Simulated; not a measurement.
# Bi2Te3 (Tellurobismuthite, R-3m): pressure against volume, fitted and tested on a withheld row

System: Bi2Te3 (Tellurobismuthite, R-3m), 3 Te and 2 Bi in the cell. From the study “Phonons of Bi2Te3 (Tellurobismuthite, R-3m) against volume”.

Method: DFT PBEsol+D3(BJ), scalar-relativistic, plane waves, PAW; PAW set soft_1. Settings shared by all rows: cutoff 420 eV, 9×9×9 k-mesh, Gaussian occupations, smearing width 0.01 eV. At volume ratio 0.9 the gap on the mesh is under 0.05 eV, where mesh and smearing no longer suit, so this member is left out. Spin-orbit coupling is left out, which can matter for the heavy elements here. The PAW files were made for PBE; the program adapts parts of them to the functional of the run, but their partial waves stay those of PBE, an approximation that was not tested in this session. Only the zone centre was solved, so an instability at another wavevector cannot show here.

Each row is one cell with its response, relaxed at fixed volume as far as symmetry leaves anything free; energies are extrapolated to zero smearing, and E0 is that at rest; members with a gap under 0.05 eV are left out; shape and atoms are relaxed in each cell where symmetry leaves them free; all runs use 9×9×9 k points and Gaussian smearing of 0.01 eV.

The table, with one value held back:

```tsv
volume (Å³/atom)	pressure (GPa)
29.306	5.072
29.943	3.557
30.58	2.214
31.217	1.032
31.535	?
31.854	-0.003
32.491	-0.892
33.128	-1.642
33.765	-2.248
```

What pressure should the row at volume = 31.535 Å³/atom hold? Fit a suitable law to the other rows.

**Law.** The bulk modulus is B = −dP/d ln V, and it changes with volume, so the pressure is fitted as a parabola in u = ln(V/31.535). In symbols, P = c0 + c1 u + c2 u², with pressure in GPa.

**Fit.** Least squares on 8 rows gives c0 = 0.49483, c1 = -50.9668 and c2 = 157.03.

```tsv
volume (Å³/atom)	u	computed	fit	computed − fit
29.306	-0.073306	5.072	5.0748	-0.0028
29.943	-0.051802	3.557	3.5564	0.0006
30.58	-0.030752	2.214	2.2107	0.0033
31.217	-0.010135	1.032	1.0275	0.0045
31.854	0.010065	-0.003	-0.0022	-0.0008
32.491	0.029865	-0.892	-0.8872	-0.0048
33.128	0.049281	-1.642	-1.6355	-0.0065
33.765	0.068327	-2.248	-2.2545	0.0065
```

At V = 31.535, where u = 0, the slope gives B = −dP/d ln V = 51 GPa. The fit crosses zero pressure at u = 0.01, V = 31.85 Å³/atom.

**Prediction.** At volume = 31.535 Å³/atom, u = 0, so the law predicts 0.4948 GPa. The computed value is 0.496 GPa, 0.0012 above the prediction. The row lies between fitted rows, so this is an interpolation. The miss is smaller than the rms residual of the fit, 0.0043.

Measured cost of this study's runs, whether or not they are used above (PBEsol+D3(BJ), Bi2Te3, 5 atoms, k-mesh 9×9×9, cutoff 420 eV), all on 8 threads of Arm Neoverse V1, shared host:

| run | runs | wall time |
| --- | --- | --- |
| cell relaxation | 10 | 12 to 43 s each |
| DFPT phonons | 9 | 6.1 to 6.5 min each |

[Logs are printed without paths, hosts, clocks, repeated set-up lines and the standing remarks that a program may print on its own settings, such as how far it seeks lower states.]

[Hosts, paths, dates, database ids (printed as entryN), source tags and the programs' standing remarks are cut or masked in the printed files.]
